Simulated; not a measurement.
# Charge state −2 of S_i (6-fold void) in CdS (P6_3mc), part 2 of 2

Wanted: the geometry of S_i (6-fold void) at charge −2 in CdS (P6_3mc), and the states that it brings. We take a cell of 72 host atoms with 1 S put in.

Plane-wave PAW DFT, r2SCAN; relaxation and single points of a defect supercell at fixed charge in a uniform background.

So far: Starting point; Relaxing the atoms, r2SCAN.

## Step 3: Single point on the relaxed structure

Level of this step: plane-wave PAW DFT, r2SCAN; single point of a charged defect supercell on the structure relaxed with r2SCAN; PAW set soft_1.

Defect states can disperse in a cell of this size, so the energy is taken again at a 2×2×2 shifted mesh, on the relaxed structure. This run also reports how far each state near the gap is spread.

The sampling is now a 2×2×2 shifted mesh.

File qm2.point/input.yaml:

```yaml
crystal:
  checkpoint: "../qm2.relax.run"
  host: checkpoint
total_charge: -2
basis:
  ecutwfc: 500
  xc_grid: 2
hamiltonian:
  xc: r2scan
  pseudopotentials: { kind: paw, paw: { folder: soft_1 } }
kpoints:
  mp_grid: { grid: [2, 2, 2], shift: [0.5, 0.5, 0.5] }
scf:
  occupations: { method: fermi_dirac, width: 0.01 }
  max_iter: 100
output:
  forces: true
  eigenvalues: true
  charged_corrections:
    epsilon: [6.29, 6.29, 6.38]
    static_epsilon: [9.82, 9.82, 10.49]
    defect_position: [0.666667, 0.666667, 0.09425]
  eigenstates: { localisation: true }
  populations: true
  band_densities: [{ bands: [v1, v1] }, { bands: [c1, c1] }]
  write_density: true
  write_potential: true
  volumetric_format: npy
checkpoint:
  read: "../qm2.relax.run"
  write: "../qm2.point.run"
  compress: false
  write_wavefunctions: false
  write_every: 100000
```

Launch:

```bash
$ dft run input.yaml --threads 5 --pin off --max-ram 37683MiB --backend cuda --events-out ev --progress --plain --runs-dir out
```

Numbers of over 12 decimals in the logs are rounded to 6 here.

Log:

```text
[...]
crystal.checkpoint: the structure is that of <dir>, a `relax` run, at its step 8: its result, under r2scan at a charge of -2 e; 73 atoms read, 0 with a starting moment; crystal.structure_sha256 for this input is
[...]
GPU FFT provider: cuFFT
GPU libraries: cuBLAS 13.8.2, cuFFT 12.4.0, cuSOLVER 12.3.4
Crystal: 73 atoms, lattice volume = 1829.072 Å³
Basis set: ecut = 500 eV, 46549 PW (Γ), exchange–correlation on 192×192×200 points (8 copies of the dense FFT grid, shifted against one another)
Bands: 567, of which v1, the nominal top of the filled ones, is band 472 counted from 1 (471 counted from 0)
Symmetry: 1 space group operations
[...]
k-points: 4 of 8 (time reversal used)
[...]
GPU buffer pool allocated for 921600 grid points (all kernels)
[...]
SCF iter   7: F=-331212.205516 eV  HF=-331212.205516 eV  |F-HF|=2.62e-9  |Δ(HF+E_count)|=   4.85e-8  Δρ=7.51e-7  dr2=1.21e-8  dr2_τ=6.50e-10  ethr=1.06e-11  ⟨swp⟩=15.8  Hψ=22302  notcnv=0
SCF 1 converged in 7 iterations: F = -331212.205516 eV  dr2 = 1.21e-8
[...]
SCF converged after 7 iterations
Free energy (F): -331212.205516 eV
[...]
Internal energy: -331212.205516 eV  (E = F + TS)
E sigma→0 (E₀):  -331212.205516 eV
Fermi energy:    7.990670 eV
[...]
--- Forces (eV/Å), atoms counted from 1 ---
  atom   1  Cd    -0.02110236     0.01290885     0.01412585
  atom   2  Cd     0.01882054    -0.00915193     0.01954301
  [... 30 atoms left out ...]
  atom  33  Cd    -0.01195095     0.01467758     0.00773489
  atom  34  Cd     0.01946812    -0.00159373     0.01676737
  [... 1 atom left out ...]
  atom  36  S      0.02725796     0.01821932    -0.01291710
  [... 4 atoms left out ...]
  atom  41  Cd     0.00544310    -0.00212145    -0.00858281
  [... 16 atoms left out ...]
  atom  58  Cd     0.00948896    -0.00821900     0.02370150
  [... 1 atom left out ...]
  atom  60  S      0.01944031    -0.01565122     0.00159934
  [... 4 atoms left out ...]
  atom  65  Cd    -0.02178483     0.00718137     0.00795616
  atom  66  Cd     0.00908707    -0.01646530     0.00949904
  [... 1 atom left out ...]
  atom  68  S      0.00072942    -0.01099501     0.00114755
  [... 4 atoms left out ...]
  atom  73  S     -0.03097987     0.00498756     0.01449431
  max |Σ_I F_I| component: 1.12e-2 eV/Å
[...]
F Makov-Payne    = n/a  (the rows are of the electrons' constant alone; dft place-levels tells what screens the charge)
[...]
--- Band table (eV) ---
[...]
[... further k-points left out ...]
--- Löwdin populations: 73 sites ---
  site symbol       q [e]
     0     Cd     18.7081
     1     Cd     18.7093
  [... 30 atoms left out ...]
    32     Cd     18.7125
    33     Cd     18.7059
  [... 1 atom left out ...]
    35      S      7.1045
  [... 4 atoms left out ...]
    40     Cd     18.7136
  [... 16 atoms left out ...]
    57     Cd     18.7065
  [... 1 atom left out ...]
    59      S      7.1074
  [... 4 atoms left out ...]
    64     Cd     18.7124
    65     Cd     18.7057
  [... 1 atom left out ...]
    67      S      7.1040
  [... 4 atoms left out ...]
    72      S      7.1414
  spilling = 0.007247 (of n_electrons = 944.000000)
--- Band densities, each state counted as filled ---
  window                                       electrons  max residual (eV)  cut levels
  bands: [v1, v1]                               2.000000             4.0e-9           0
  bands: [c1, c1]                               2.000000             1.0e-4           0
```

The job ended after 18 s (1 × NVIDIA H100 80GB HBM3 with 5 threads of AMD EPYC 7R13 (Zen 3), shared host; peak memory 4.4 GiB; 70 s of CPU time).

The column dr2 measures how far the density is from self-consistency, as an energy; F and HF (Harris–Foulkes) agree once it is small.

Under r2SCAN at a 2×2×2 shifted mesh the largest force component on this structure is 0.04 eV/Å.

States next to the filling edge at the first k-point, on the run's own zero (eigenstates.tsv). The participation number counts the atoms that a state is spread over, of 73; bands count from 0.

```tsv
spin	band	energy (eV)	occupation	participation	largest share on	share
both	466	6.109	2.00	36.0	S60	0.08
both	467	6.212	2.00	39.0	S60	0.06
both	468	6.272	2.00	32.7	S36	0.07
both	469	7.141	2.00	5.8	S73	0.38
both	470	7.235	2.00	6.0	S73	0.38
both	471	7.315	2.00	6.4	S73	0.36
both	472	9.116	0.00	69.8	Cd5	0.02
both	473	9.658	0.00	56.1	Cd29	0.03
both	474	9.758	0.00	58.9	Cd38	0.03
both	475	9.926	0.00	63.1	Cd6	0.03
both	476	10.166	0.00	58.0	Cd21	0.04
```

Under r2SCAN at the first k-point of a 2×2×2 shifted mesh, the highest filled state is spread over 6 of 73 atoms, and the lowest empty one, 1.80 eV above it, is spread over 70 of 73 atoms.

Löwdin populations of the atoms near the centre, and their excess over far atoms of the same element, which can also hold differences between inequivalent host sites (the log counts sites from 0):

```tsv
atom	distance from the centre (Å)	electrons	excess
S73	0.04	7.141	0.011
Cd66	2.54	18.706	-0.002
Cd34	2.55	18.706	-0.002
Cd58	2.56	18.707	-0.001
Cd65	2.92	18.712	0.005
Cd33	2.92	18.712	0.005
Cd41	2.97	18.714	0.006
S68	3.10	7.104	-0.026
```

Smooth density of the highest filled band in the ac plane at fractional y = 0.667, through the centre, with atoms of S within 0.45 Å of it.

Ten steps, logarithmic in the rise over the least value, from '0' (0.00 Å⁻³) to '9' (0.15 Å⁻³), each cell a mean:
```
00000000000000000000000011100100000
00000000000000011100000000011211000
00000000000000011100000000001111000
00000000000000000000000000000000000
00000000000000000000000000000000000
00000000000000000000000000000000000
00000000000000000000000000000000000
00000000000000000000000000000000000
00000000000000000000000000000000000
00000000000000000000000000000000000
00000000000000000000000000000000000
00000000000000000000000000000000000
00000000000000000000000000000000000
00000000000000000000000000000000000
00000000000000000000000000000000000
00000000000000000000000000000000000
00000000000000000000000000000000000
00000000000000000000000000000000000
00000000000000011110011100000011100
00000000000000012211355322210121100
00000000000000011113688657642011000
00000000000000000025799489863100000
00000000000000000124676489753100000
00000000000000000001332255431000000
```
Columns run along a (12.5 Å), rows up along c (13.5 Å). Atoms in or near the plane, at fractional coordinates: S at (0.67, 0.10).

Smooth density of the lowest empty band in the ac plane at fractional y = 0.667, through the centre, with atoms of S within 0.45 Å of it.

Ten steps, logarithmic in the rise over the least value, from '0' (0.04 × 1e-3 Å⁻³) to '9' (3.37 × 1e-3 Å⁻³), each cell a mean:
```
56555555666655555554310000244555555
44444554445444344544432223345544444
54444444445544334444444444444443344
66666666666665555555555555555555556
77777777777777766666666666776666677
77777666777777777667777777777667777
77665455566777665556666666665555667
66654455456666554555556666655555556
66665555566666554555556666555555556
77777777777776666666666666666666667
78888888888877777777777777777777777
78888888888877776667777777776677777
77666556677776654445667766655456667
65555554556665545555566665555544556
55554544555555445555566665555555555
66666666666665555566666666666555556
66777777776666666666777777766666666
66777777776666666666677777766666555
55666666655555555444556666654455555
55555665554444554432345555433445444
55556666555555555432467776433455555
66677777766666666543588788634566666
77788888877777777654479998545677777
77777777777766666654236764245677776
```
Columns run along a (12.5 Å), rows up along c (13.5 Å). Atoms in or near the plane, at fractional coordinates: S at (0.67, 0.10).

Valence density in the ac plane at fractional y = 0.667, through the centre, with atoms of S within 0.45 Å of it. It is the smooth field of the valence electrons, not physical close to the nuclei.

Ten steps, logarithmic in the rise over the least value, from '0' (0.0 e/Å³) to '9' (1.0 e/Å³), each cell a mean:
```
12356777542112456776544444567775431
12356776532112456766432112456766431
01245665421012345654321001345665321
00123443310001234443210001234443210
01234554321001234443210001234443210
11346776532112356665421012356665321
12356777542112467776532113467776431
12356776532112457776532113467776431
01235555421001345665421012356665321
00123444320001234443210001234443210
01235555421001234444310001234443210
12356776532112356665421112456665321
12356777542112467776532123567776431
12356776532112457776532113467776421
01245665421001345665321012356664320
00123444310001234443210001234443210
00234454321001234554321012344543210
11346666532112456776432223467765421
12356777542123467776544444567776532
12356776542112456665567876656665431
01245565421011344555789999755544321
00123443310001233445799899865433210
01234444321001234556799999765543210
11345666432112356776667777667765321
```
Columns run along a (12.5 Å), rows up along c (13.5 Å). Atoms in or near the plane, at fractional coordinates: S at (0.67, 0.10).

From the caveats of place-levels on the r2SCAN run of this state at a 2×2×2 shifted mesh, each cut to its opening words:

- charge −2: it parts from the run at its places by a charge that spreads by about 2 Å along one vector (1.9 Å or more is wide), by its potential at epsilon [6.29, 6.29, [...]
- charge −2: its displacements don't fall off away from the defect: farther atoms stand 0.097 Å off the host's places

## Step 4: Summary of results

| Property | Result |
| --- | --- |
| charge | −2 |
| total moment | none, the run has no spin polarisation |
| energy gained in the first finished relaxation of this state as set up | 3.26 eV, from the start as set up |
| largest displacement from the places given at the start | 0.41 Å |
| neighbours of S73 | Cd 2.56, Cd 2.57, Cd 2.57, Cd 2.89, Cd 2.90, Cd 2.97 Å |
| highest filled state at the first k-point | spread over 6 of 73 atoms |
| lowest empty state at the first k-point | 1.80 eV above it, spread over 70 of 73 atoms |

At charge −2 the cell relaxes by 3.26 eV from its start (a figure that depends in part on that start) in its first finished relaxation; after the last one (r2SCAN) atoms stand up to 0.41 Å from the places given at the start; at the first k-point the highest filled state is spread over 6 of 73 atoms and the lowest empty one lies 1.80 eV above it. place-levels (r2SCAN) holds charge −2 at 0 μB, and puts (−1/−2) at 1.76 eV (no change of the lowest state) above the valence top, with a gap of 1.63 eV. The energy fell by 3.260 eV from the randomly displaced start; against the sites as typed, S60 ends farthest off, by 0.41 Å, once the mean shift is taken out. Against a neutral run at the same places, place-levels reads the difference in charge as wide (1.98 Å where it is widest against the cell, wide from 1.87 Å); the carrier so read can be that of either run. What this leaves open: r2SCAN makes the gap too small and tends to spread out bound carriers; spin–orbit coupling, which can matter with heavy atoms, is left out.

[Logs are printed without paths, hosts, clocks, repeated set-up lines and the standing remarks that a program may print on its own settings, such as how far it seeks lower states.]

[Hosts, paths, dates, database ids (printed as entryN), source tags and the programs' standing remarks are cut or masked in the printed files.]

[A defect's name tells the site on which it was built; relaxed atoms can leave that site.]

[For some hosts the program warned that the k-mesh of the response run may be too coarse for force constants and the static dielectric constant; such warnings are not shown here.]
